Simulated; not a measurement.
# TiS2 (model structure): what the settings do to the optical spectrum

How far do the settings move the optical read-outs of TiS2 (model structure)? The cell was made here by substitution or stacking, whether or not such a phase is known.

Main program and level: unnamed code; DFT, PBE, plane-wave PAW, default files, scalar-relativistic, independent-particle optical response without local fields.

Most raw output is cut from this account.

**1. Set-up**

The cell holds 3 atoms: 1 Ti and 2 S. Its edges and angles: a = 3.297 Å, b = 3.297 Å, c = 29.515 Å, α = 90.0°, β = 90.0°, γ = 120.0°. All Se replaced by S in a single layer of TiSe2. Vacuum lies along c. The height across the vacuum is the one that the program set for its solve, not the one typed.

**2. Relaxation**

Spectra hang on bond lengths, so the cell is first brought to its minimum.

This step: DFT, PBE, plane-wave PAW, default files, scalar-relativistic, relaxation.

input.yaml reads:

```yaml
crystal:
  lattice:
    - [3.29732, 0.0, 0.0]
    - [-1.64866, 2.85556289, 0.0]
    - [0.0, 0.0, 19.0644416]
  atoms:
    - { symbol: Ti, position: [0.33333333, 0.66666667, 0.5] }
    - { symbol: S, position: [0.0, 0.0, 0.57494559] }
    - { symbol: S, position: [0.66666667, 0.33333333, 0.42505441] }
  periodic: [true, true, false]
kpoints:
  mp_grid: { grid: [9, 9, 1] }
scf:
  occupations: { method: fermi_dirac, width: 0.05 }
hamiltonian:
  xc: pbe
  pseudopotentials: { kind: paw }
output:
  forces: true
  stress: true
relax:
  f_tol: 0.02
  max_steps: 50
  cell: {}
```

Launch:

```
> dft run input.yaml --threads 4 --pin off --max-ram 8192MiB --backend cpu --events-out ev --progress --plain --runs-dir out
```

Run time: 6.1 s. Hardware: 4 threads of Arm Neoverse V1, shared host; peak memory 0.56 GiB; 22 s of CPU time.

With the open boundary the program solves in a cell lengthened to 29.5 Å along the normal; volumes below are of that cell.

Step by step:

```
step  energy less that of the first step (eV)  largest force component (eV/Å)  volume (Å³)
   1                                   0.0000                          0.5516       277.91
   2                                  -0.0819                          0.1450       291.96
   3                                  -0.0880                          0.0025       296.45
   4                                  -0.0881                          0.0201       297.83
   5                                  -0.0881                          0.0003       297.51
  6*                                  -0.0885                          0.0002       297.51
```

Relaxation steps marked * repeat the geometry before them on a plane-wave basis chosen anew for their cell, so energy and pressure can jump there.

Forces are held to the 12 operations that the run works with; a distortion that breaks them can't arise in this run.

```
cell as run  before  after  change
      a (Å)   3.297  3.412  +3.5 %
      b (Å)   3.297  3.412  +3.5 %
```

Final coordinates:

```
Ti S
1.0
     3.41166    0.00000    0.00000
    -1.70583    2.95458    0.00000
     0.00000    0.00000   29.51518
Ti S
1 2
Cartesian
  0.0000 1.9697 9.5322
  0.0000 0.0000 10.9538
  1.7058 0.9849 8.1106
```

The relaxation ends with a largest force component of 1.9e-4 eV/Å.

**3. Spectrum**

The spectrum is a sum over vertical transitions between filled and empty bands at the fixed density, so many empty bands are needed.

This step: DFT, PBE, plane-wave PAW, default files, scalar-relativistic, independent-particle optical response without local fields.

input.yaml reads:

```yaml
crystal:
  lattice:
    - [3.4116553652, 0.0, 0.0]
    - [-1.7058276826, 2.9545802152, 0.0]
    - [0.0, 0.0, 17.84]
  atoms:
    - { symbol: Ti, position: [0.3333333333, 0.6666666667, 0.5] }
    - { symbol: S, position: [0.0, 0.0, 0.5796865468] }
    - { symbol: S, position: [0.6666666667, 0.3333333333, 0.4203134532] }
kpoints:
  mp_grid: { grid: [12, 12, 1] }
scf:
  occupations: { method: fermi_dirac, width: 0.05 }
hamiltonian:
  xc: pbe
  pseudopotentials: { kind: paw }
output:
  optics:
    e_range: [0, 12]
    de: 0.05
    sigma: 0.15
    drude_damping: 0.1
    nscf_kmesh: { grid: [21, 21, 1] }
    bands: { spectra_wanted_up_to: 12 }
```

Wall time 28 s (4 threads); peak memory 1.4 GiB; 1.8 min of CPU time.

This step gave:

| Item | Value |
| --- | --- |
| strongest absorbance peak | 1.601 eV |
| peak absorbance | 16.61 % |
| bands summed | 45 |
| spectra valid up to | 17.49 eV |
| program's estimate of the k-sum error in Im epsilon | 0.01 % |
| electrons in the f-sum | 16.97 |

The absorbance of the free sheet, E ∥ x or y has structure finer than the step of the table below, so its rows give means over 0.5 eV, whole bins alone (the curve runs from 0.3 to 12 eV). Peaks (eV: height): 1.60: 16.6, 3.90: 15.8, 7.95: 7.35, 10.35: 15.3.

Table of absorbance of the free sheet, E ∥ x or y by photon energy; means over each step:

```
photon energy (eV)  absorbance of the free sheet, E ∥ x or y (%)
               1.0                                          3.95
               1.5                                          12.1
               2.0                                          6.77
               2.5                                          3.16
               3.0                                          5.57
               3.5                                          8.23
               4.0                                          14.6
               4.5                                          12.6
               5.0                                          11.7
               5.5                                          8.98
               6.0                                          5.92
               6.5                                          4.72
               7.0                                          2.76
               7.5                                          2.76
               8.0                                          6.32
               8.5                                          5.32
               9.0                                          8.69
               9.5                                          10.3
              10.0                                          13.1
              10.5                                          14.1
              11.0                                          12.5
              11.5                                          10.7
```

**4. Functional LDA**

The cell stays as it is, so only the potential changes with the functional.

This step: DFT, LDA, plane-wave PAW, default files, scalar-relativistic, independent-particle optical response without local fields.

Changes to input.yaml since step 3:

```diff
@@ -14,3 +14,3 @@
 hamiltonian:
-  xc: pbe
+  xc: lda
   pseudopotentials: { kind: paw }
```

Wall time 28 s (4 threads); peak memory 1.4 GiB; 1.8 min of CPU time.

Read-outs, printed or worked out from the files:

- strongest absorbance peak: 1.525 eV
- peak absorbance: 16.79 %
- spectra valid up to: 17.54 eV
- program's estimate of the k-sum error in Im epsilon: 0.02 %
- electrons in the f-sum: 16.94

Bands touch or overlap by little at this level, so the carriers are few and their weight hangs on smearing, mesh and functional.

The absorbance of the free sheet has structure finer than the step of the table below, so its rows give means over 0.5 eV, whole bins alone (the curve runs from 0.3 to 12 eV). Peaks (eV: height): base run 1.60: 16.6, 3.90: 15.8, 7.95: 7.35, 10.35: 15.3; functional LDA 1.55: 16.7, 3.90: 15.3, 7.90: 8.89, 10.25: 14.9.

The runs together. Table of absorbance of the free sheet by photon energy; means over each step:

```
photon energy (eV)  base run (%)  functional LDA (%)
               1.0          3.95                4.35
               1.5          12.1                13.1
               2.0          6.77                5.76
               2.5          3.16                3.27
               3.0          5.57                6.24
               3.5          8.23                8.53
               4.0          14.6                14.3
               4.5          12.6                12.6
               5.0          11.7                11.5
               5.5          8.98                9.08
               6.0          5.92                5.88
               6.5          4.72                4.80
               7.0          2.76                2.85
               7.5          2.76                3.04
               8.0          6.32                7.24
               8.5          5.32                5.87
               9.0          8.69                9.56
               9.5          10.3                10.7
              10.0          13.1                13.5
              10.5          14.1                13.4
              11.0          12.5                11.6
              11.5          10.7                10.3
```

The strongest peak goes from 1.60 to 1.53 eV, at about the same cost.

**5. Outcome**

```yaml
strongest_absorbance_peak: 1.60 eV
peak_absorbance: 16.6 %
```

In the base run the highest peak of the absorbance, the carriers’ rise at the lowest energies apart, is 16.6 % of normally incident light, at 1.60 eV (E ∥ x, up to 12 eV). The carriers' damping of 0.1 eV is typed, not computed; it shapes the response at the lowest energies. The run has no spin polarisation; magnetic order or correlation, untested here, could change the spectrum. In the base run the cell is 17.8 Å high, and the in-plane polarisability is (ε − 1) times that height over 4π; a run in another cell uses its own height. The gap is so small that the smearing puts carriers across it; at a true gap they would be absent, and excitons are missing too. The Fermi-Dirac width of 0.05 eV acts as an electron temperature of 580 K in the carriers' term.

[Logs are printed without paths, hosts, clocks, repeated set-up lines and the standing remarks that a program may print on its own settings, such as how far it seeks lower states.]

[Hosts, paths, dates, database ids (printed as entryN), source tags and the programs' standing remarks are cut or masked in the printed files.]
